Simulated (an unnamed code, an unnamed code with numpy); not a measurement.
# Selenium: band edges against volume, part 2 of 2

How does the volume move the gap of Selenium? The cell was relaxed beforehand at this level; its volume lies 9.3 % over that of the starting entry.

unnamed code; DFT PBE, scalar-relativistic, plane waves, PAW.

So far, gap (eV): step 5 (curvature at the band edges, V/V0 1.06) 1.17; step 8 (V/V0 1.03) 1.10.

## (10) Bands over the whole zone, V/V0 0.97

The input, input.yaml:

```yaml
crystal:
  lattice:
    - [4.4492507462, 0.0, 0.0]
    - [-2.2246253731, 3.853164174, 0.0]
    - [0.0, 0.0, 5.055624283]
  atoms:
    - { symbol: Se, position: [0.2228076268, 0.0, 0.3333333333] }
    - { symbol: Se, position: [0.0, 0.2228076268, 0.6666666667] }
    - { symbol: Se, position: [0.7771923732, 0.7771923732, 0.0] }
kpoints:
  mp_grid: { grid: [9, 9, 6] }
  band_path:
    path:
      - [[0.0, 0.0, 0.0], [0.5, 0.0, 0.0], [0.33333333, 0.33333333, 0.0], [0.0, 0.0, 0.0], [0.0, 0.0, 0.5], [0.5, 0.0, 0.5], [0.33333333, 0.33333333, 0.5], [0.0, 0.0, 0.5]]
      - [[0.5, 0.0, 0.5], [0.5, 0.0, 0.0]]
      - [[0.33333333, 0.33333333, 0.5], [0.33333333, 0.33333333, 0.0]]
    npoints: 8
hamiltonian:
  xc: pbe
scf:
  occupations: { method: gaussian, width: 0.01 }
  n_extra_bands: 9
output:
  eigenvalues: true
  boltztrap: { nscf_kmesh: [12, 12, 8] }
checkpoint:
  read: start.run
  write: ck
  compress: false
  write_wavefunctions: false
  write_every: 100000
```

Launch:

```sh
$ dft run input.yaml --threads 4 --pin off --max-ram 8192MiB --backend cpu --events-out ev --progress --plain --runs-dir out
```

Wall time 9.2 s (4 threads of Arm Neoverse V2, shared host); peak memory 0.46 GiB; 36 s of CPU time.

## (11) Curvature at the band edges, V/V0 0.97

input.yaml, the sections that differ from step 10:

```yaml
kpoints:
  mp_grid: { grid: [9, 9, 6] }
output:
  eigenvalues: true
  eigenstates:
    kpoints:
      - [0.333333333, 0.333333333, -0.5]
      - [0.338998295, 0.330500852, -0.5]
      - [0.333333333, 0.338239334, -0.5]
      - [0.333333333, 0.333333333, -0.493562979]
      - [0.337339066, 0.334799533, -0.5]
      - [0.337339066, 0.3278614, -0.5]
      - [0.337339066, 0.331330467, -0.495448339]
      - [0.337339066, 0.331330467, -0.504551661]
      [... 204 more points cut here ...]
# crystal, hamiltonian, scf, checkpoint: as in step 10
```

It took 11 s on 4 threads; peak memory 0.53 GiB; 44 s of CPU time.

At V/V0 = 0.97 the gap is 0.96 eV, from L to H, against 1.10 eV (L to H) at 1.03.

## (12) Another volume, V/V0 0.94

The cell differs from the one that the last finished run ended in (a 4.449 → 4.430 Å, b 4.449 → 4.430 Å, c 5.056 → 4.942 Å).

The input, input.yaml:

```yaml
crystal:
  lattice:
    - [4.430092282, 0.0, 0.0]
    - [-2.215046141, 3.8365724574, 0.0]
    - [0.0, 0.0, 4.9417313102]
  atoms:
    - { symbol: Se, position: [0.2187656607, 0.0, 0.3333333333] }
    - { symbol: Se, position: [0.0, 0.2187656607, 0.6666666667] }
    - { symbol: Se, position: [0.7812343393, 0.7812343393, 0.0] }
kpoints:
  mp_grid: { grid: [9, 9, 6] }
hamiltonian:
  xc: pbe
scf:
  occupations: { method: gaussian, width: 0.02 }
output:
  forces: true
  stress: true
  eigenvalues: true
relax:
  adjacent_minimum: "off"
  f_tol: 0.001
  max_steps: 60
  cell: { stress_tol: 0.02, fix: [volume] }
```

Wall time 16 s (4 threads); peak memory 0.43 GiB; 62 s of CPU time.

The steps of the relaxation:

```
step  energy less that of the first step (eV)  largest force component (eV/Å)  pressure (GPa)  volume (Å³)
   1                                   0.0000                          0.6529            3.34        83.99
   2                                  -0.0428                          0.0890            1.08        83.99
   3                                  -0.0466                          0.0109            0.53        83.99
   4                                  -0.0468                          0.0001            0.40        83.99
  5*                                  -0.0468                          0.0001            0.40        83.99
```

Relaxation steps marked * repeat the geometry before them on a plane-wave basis chosen anew for their cell, so energy and pressure can jump there.

The run keeps the 6 symmetry operations that it works with, so distortions that break them were not tested.

```
conventional cell, symmetrised  before  after  change
                         a (Å)   4.430  4.374  -1.3 %
                         b (Å)   4.430  4.374  -1.3 %
                         c (Å)   4.942  5.069  +2.6 %
              volume (Å³/atom)   28.00  28.00  +0.0 %
```

The atoms that moved most (Å, as changes of fractional coordinates times the final cell):

```
atom      dx      dy     dz  length
 Se3  -0.018  -0.032  0.000   0.037
 Se1   0.037   0.000  0.000   0.037
 Se2  -0.018   0.032  0.000   0.037
```

Final coordinates:

```xyz
3
Lattice="4.3743 0.0000 0.0000 -2.1872 3.7883 0.0000 0.0000 0.0000 5.0685" Properties=species:S:1:pos:R:3 pbc="T T T"
Se    0.9935    0.0000    1.6895
Se   -0.4968    0.8604    3.3790
Se    1.6904    2.9278    0.0000
```

The relaxation ends with a largest force component of 1.5e-4 eV/Å.

## (13) Bands over the whole zone, V/V0 0.94

The input, input.yaml:

```yaml
crystal:
  lattice:
    - [4.3743222064, 0.0, 0.0]
    - [-2.1871611032, 3.7882741551, 0.0]
    - [0.0, 0.0, 5.0685430038]
  atoms:
    - { symbol: Se, position: [0.2271306656, 0.0, 0.3333333333] }
    - { symbol: Se, position: [0.0, 0.2271306656, 0.6666666667] }
    - { symbol: Se, position: [0.7728693344, 0.7728693344, 0.0] }
kpoints:
  mp_grid: { grid: [9, 9, 6] }
  band_path:
    path:
      - [[0.0, 0.0, 0.0], [0.5, 0.0, 0.0], [0.33333333, 0.33333333, 0.0], [0.0, 0.0, 0.0], [0.0, 0.0, 0.5], [0.5, 0.0, 0.5], [0.33333333, 0.33333333, 0.5], [0.0, 0.0, 0.5]]
      - [[0.5, 0.0, 0.5], [0.5, 0.0, 0.0]]
      - [[0.33333333, 0.33333333, 0.5], [0.33333333, 0.33333333, 0.0]]
    npoints: 8
hamiltonian:
  xc: pbe
scf:
  occupations: { method: gaussian, width: 0.01 }
  n_extra_bands: 9
output:
  eigenvalues: true
  boltztrap: { nscf_kmesh: [12, 12, 8] }
checkpoint:
  read: start.run
  write: ck
  compress: false
  write_wavefunctions: false
  write_every: 100000
```

Run time: 9 s. Hardware: 4 threads; peak memory 0.45 GiB.

## (14) Effective masses, V/V0 0.94

input.yaml, the sections that differ from step 13:

```yaml
kpoints:
  mp_grid: { grid: [9, 9, 6] }
output:
  eigenvalues: true
  eigenstates:
    kpoints:
      - [0.333333333, 0.333333333, -0.5]
      - [0.338902893, 0.330548553, -0.5]
      - [0.333333333, 0.338156714, -0.5]
      - [0.333333333, 0.333333333, -0.493546531]
      - [0.337271607, 0.334774842, -0.5]
      - [0.337271607, 0.327953551, -0.5]
      - [0.337271607, 0.331364197, -0.495436708]
      - [0.337271607, 0.331364197, -0.504563292]
      [... 204 more points cut here ...]
# crystal, hamiltonian, scf, checkpoint: as in step 13
```

Wall time 11 s (4 threads); peak memory 0.52 GiB; 42 s of CPU time.

Principal masses from central differences at 0.008 and 0.03 1/Å; none where several bands meet, where no mass tensor could be fitted or where the gap at the point is too small for a parabola. Band extrema:

```
      band             point      k1      k2    k3  valleys in the zone  degeneracy  E - E_VBM (eV)  direct gap there (eV)  m1 (m_e)  m2 (m_e)  m3 (m_e)  DOS mass of one valley (m_e)  conductivity mass (m_e)  non-parabolicity (1/eV)
conduction                 H  0.3333  0.3333  -0.5                    2           1           0.878                  1.044     0.137     0.264     0.264                         0.212                    0.201                        -
conduction                 A       0       0  -0.5                    1           1           1.229                  2.312         -         -         -                             -                        -                        -
   valence                 L       0    -0.5  -0.5                    3           1          -0.003                  1.515         -         -         -                             -                        -                        -
   valence  (0.12,0.44,-0.5)  0.1199    0.44  -0.5                    6           1               0                  1.391     0.142      2.09      6.68                          1.26                    0.391                        -
```

At V/V0 = 0.94 the gap is 0.88 eV, from k = (0.12, 0.44, -0.5) to H, against 0.96 eV (L to H) at 0.97.

## (15) Another volume, V/V0 0.9

The cell differs from the one that the last finished run ended in (c 5.069 → 4.871 Å; other edges change by under 0.2 %).

The input, input.yaml:

```yaml
crystal:
  lattice:
    - [4.3663410833, 0.0, 0.0]
    - [-2.1831705417, 3.7813622997, 0.0]
    - [0.0, 0.0, 4.8706173751]
  atoms:
    - { symbol: Se, position: [0.2187656607, 0.0, 0.3333333333] }
    - { symbol: Se, position: [0.0, 0.2187656607, 0.6666666667] }
    - { symbol: Se, position: [0.7812343393, 0.7812343393, 0.0] }
kpoints:
  mp_grid: { grid: [9, 9, 6] }
hamiltonian:
  xc: pbe
scf:
  occupations: { method: gaussian, width: 0.02 }
output:
  forces: true
  stress: true
  eigenvalues: true
relax:
  adjacent_minimum: "off"
  f_tol: 0.001
  max_steps: 60
  cell: { stress_tol: 0.02, fix: [volume] }
```

Run time: 18 s. Hardware: 4 threads; peak memory 0.42 GiB.

The relaxation ends with a largest force component of 2.9e-4 eV/Å.

## (16) Bands over the whole zone, V/V0 0.9

The input, input.yaml:

```yaml
crystal:
  lattice:
    - [4.2721277559, 0.0, 0.0]
    - [-2.136063878, 3.6997711648, 0.0]
    - [0.0, 0.0, 5.0878097947]
  atoms:
    - { symbol: Se, position: [0.2333542602, 0.0, 0.3333333333] }
    - { symbol: Se, position: [0.0, 0.2333542602, 0.6666666667] }
    - { symbol: Se, position: [0.7666457398, 0.7666457398, 0.0] }
kpoints:
  mp_grid: { grid: [9, 9, 6] }
  band_path:
    path:
      - [[0.0, 0.0, 0.0], [0.5, 0.0, 0.0], [0.33333333, 0.33333333, 0.0], [0.0, 0.0, 0.0], [0.0, 0.0, 0.5], [0.5, 0.0, 0.5], [0.33333333, 0.33333333, 0.5], [0.0, 0.0, 0.5]]
      - [[0.5, 0.0, 0.5], [0.5, 0.0, 0.0]]
      - [[0.33333333, 0.33333333, 0.5], [0.33333333, 0.33333333, 0.0]]
    npoints: 8
hamiltonian:
  xc: pbe
scf:
  occupations: { method: gaussian, width: 0.01 }
  n_extra_bands: 9
output:
  eigenvalues: true
  boltztrap: { nscf_kmesh: [12, 12, 8] }
checkpoint:
  read: start.run
  write: ck
  compress: false
  write_wavefunctions: false
  write_every: 100000
```

The job ended after 8.3 s (4 threads; peak memory 0.44 GiB; 32 s of CPU time).

## (17) Effective masses, V/V0 0.9

input.yaml, the sections that differ from step 16:

```yaml
kpoints:
  mp_grid: { grid: [9, 9, 6] }
output:
  eigenvalues: true
  eigenstates:
    kpoints:
      - [0.333333333, 0.333333333, -0.5]
      - [0.338772775, 0.330613612, -0.5]
      - [0.333333333, 0.338044028, -0.5]
      - [0.333333333, 0.333333333, -0.493521999]
      - [0.3371796, 0.334741165, -0.5]
      - [0.3371796, 0.328079236, -0.5]
      - [0.3371796, 0.3314102, -0.495419362]
      - [0.3371796, 0.3314102, -0.504580638]
      [... 257 more points cut here ...]
# crystal, hamiltonian, scf, checkpoint: as in step 16
```

It took 12 s on 4 threads; peak memory 0.56 GiB; 46 s of CPU time.

At V/V0 = 0.9 the gap is 0.76 eV, from k = (0.18, -0.59, -0.5) to H, against 0.88 eV (k = (0.12, 0.44, -0.5) to H) at 0.94.

## (18) Another volume, V/V0 0.85

The cell differs from the one that the last finished run ended in (a 4.272 → 4.284 Å, b 4.272 → 4.284 Å, c 5.088 → 4.779 Å).

The input, input.yaml:

```yaml
crystal:
  lattice:
    - [4.2839375418, 0.0, 0.0]
    - [-2.1419687709, 3.7099987394, 0.0]
    - [0.0, 0.0, 4.7786969059]
  atoms:
    - { symbol: Se, position: [0.2187656607, 0.0, 0.3333333333] }
    - { symbol: Se, position: [0.0, 0.2187656607, 0.6666666667] }
    - { symbol: Se, position: [0.7812343393, 0.7812343393, 0.0] }
kpoints:
  mp_grid: { grid: [9, 9, 6] }
hamiltonian:
  xc: pbe
scf:
  occupations: { method: gaussian, width: 0.02 }
output:
  forces: true
  stress: true
  eigenvalues: true
relax:
  adjacent_minimum: "off"
  f_tol: 0.001
  max_steps: 60
  cell: { stress_tol: 0.02, fix: [volume] }
```

It took 21 s on 4 threads; peak memory 0.42 GiB.

The relaxation ends with a largest force component of 9.5e-5 eV/Å.

## (19) Bands over the whole zone, V/V0 0.85

The input, input.yaml:

```yaml
crystal:
  lattice:
    - [4.1418583071, 0.0, 0.0]
    - [-2.0709291536, 3.5869545129, 0.0]
    - [0.0, 0.0, 5.1121698101]
  atoms:
    - { symbol: Se, position: [0.2420067111, 0.0, 0.3333333333] }
    - { symbol: Se, position: [0.0, 0.2420067111, 0.6666666667] }
    - { symbol: Se, position: [0.7579932889, 0.7579932889, 0.0] }
kpoints:
  mp_grid: { grid: [9, 9, 6] }
  band_path:
    path:
      - [[0.0, 0.0, 0.0], [0.5, 0.0, 0.0], [0.33333333, 0.33333333, 0.0], [0.0, 0.0, 0.0], [0.0, 0.0, 0.5], [0.5, 0.0, 0.5], [0.33333333, 0.33333333, 0.5], [0.0, 0.0, 0.5]]
      - [[0.5, 0.0, 0.5], [0.5, 0.0, 0.0]]
      - [[0.33333333, 0.33333333, 0.5], [0.33333333, 0.33333333, 0.0]]
    npoints: 8
hamiltonian:
  xc: pbe
scf:
  occupations: { method: gaussian, width: 0.01 }
  n_extra_bands: 9
output:
  eigenvalues: true
  boltztrap: { nscf_kmesh: [12, 12, 8] }
checkpoint:
  read: start.run
  write: ck
  compress: false
  write_wavefunctions: false
  write_every: 100000
```

The job ended after 7.4 s (4 threads; peak memory 0.43 GiB; 29 s of CPU time).

## (20) Effective masses, V/V0 0.85

input.yaml, the sections that differ from step 19:

```yaml
kpoints:
  mp_grid: { grid: [9, 9, 6] }
output:
  eigenvalues: true
  eigenstates:
    kpoints:
      - [0.333333333, 0.333333333, -0.5]
      - [0.338606911, 0.330696544, -0.5]
      - [0.333333333, 0.337900386, -0.5]
      - [0.333333333, 0.333333333, -0.493490983]
      - [0.337062316, 0.334698236, -0.5]
      - [0.337062316, 0.328239448, -0.5]
      - [0.337062316, 0.331468842, -0.49539743]
      - [0.337062316, 0.331468842, -0.50460257]
      [... 257 more points cut here ...]
# crystal, hamiltonian, scf, checkpoint: as in step 19
```

Elapsed: 10 s, on 4 threads; peak memory 0.55 GiB; 41 s of CPU time.

Principal masses from central differences at 0.008 and 0.03 1/Å; none where several bands meet, where no mass tensor could be fitted or where the gap at the point is too small for a parabola. Band extrema:

```
      band              point      k1      k2      k3  valleys in the zone  degeneracy  E - E_VBM (eV)  direct gap there (eV)  m1 (m_e)  m2 (m_e)  m3 (m_e)  DOS mass of one valley (m_e)  conductivity mass (m_e)  non-parabolicity (1/eV)
conduction                  H  0.3333  0.3333    -0.5                    2           1          0.5817                 0.6672     0.104     0.138     0.138                         0.126                    0.124                      1.5
conduction           Γ-A 0.86       0       0  0.4311                    2           1          0.9624                  2.199     0.347     0.347     0.901                         0.477                    0.436                        -
conduction                  M       0    -0.5       0                    3           1           1.546                  2.558     0.328     0.678        44                          2.14                     0.66                        -
   valence  (0.23,-0.62,-0.5)   0.233  0.3835    -0.5                    6           1               0                 0.9082     0.109     0.941      1.37                         0.519                    0.272                      1.4
   valence                  L       0    -0.5    -0.5                    3           1         -0.0797                  1.445         -         -         -                             -                        -                        -
```

At V/V0 = 0.85 the gap is 0.58 eV, from k = (0.23, -0.62, -0.5) to H, against 0.76 eV (k = (0.18, -0.59, -0.5) to H) at 0.9.

## (21) The series

This step: DFT PBE, scalar-relativistic, plane waves, PAW (unnamed code with numpy post-processing).

Series, by row:

```
V/V0  pressure (GPa)  gap (eV)      VBM  CBM  electron conductivity mass (m_e)  hole conductivity mass (m_e)
1.06           -0.18      1.17        L    H                             0.315                         0.585
1.03           -0.11     1.102        L    H                             0.286                         0.529
0.97            0.17    0.9563        L    H                             0.229                         0.426
0.94             0.4     0.878  general    H                             0.201                         0.391
 0.9            0.85    0.7558  general    H                             0.166                         0.339
0.85            1.77    0.5817  general    H                             0.124                         0.272
```

Gap against pressure:

```
pressure (GPa)  gap (eV)
        -0.180      1.17
        -0.110      1.10
         0.170     0.956
         0.400     0.878
         0.850     0.756
         1.770     0.582
```

## (22) Outcome

| Property | Result |
| --- | --- |
| V/V0, first and last | 1.06 and 0.85 |
| pressure (GPa), first and last | -0.18 and 1.77 |
| gap (eV), first and last | 1.170 and 0.5817 |
| VBM, first and last | L and general |
| electron conductivity mass (m_e), first and last | 0.315 and 0.124 |
| hole conductivity mass (m_e), first and last | 0.585 and 0.272 |

A parabola through the 3 points from -0.2 to 0.2 GPa with the conduction minimum at H gives a gap of 1.02 eV and a slope of -598 meV/GPa at zero pressure. The gap narrows with pressure over the whole range. A real crystal may change phase within this range. Semilocal functionals usually give gaps that are too small, and light masses that are too light along with them. Spin–orbit coupling is left out, which can shift and split bands of the heavier elements.

[Launcher and loader lines and one remark on files are left out of these logs.]

[Logs are printed without paths, hosts, clocks, repeated set-up lines and the standing remarks that a program may print on its own settings, such as how far it seeks lower states.]

[Hosts, paths, dates, database ids (printed as entryN), source tags and the programs' standing remarks are cut or masked in the printed files.]
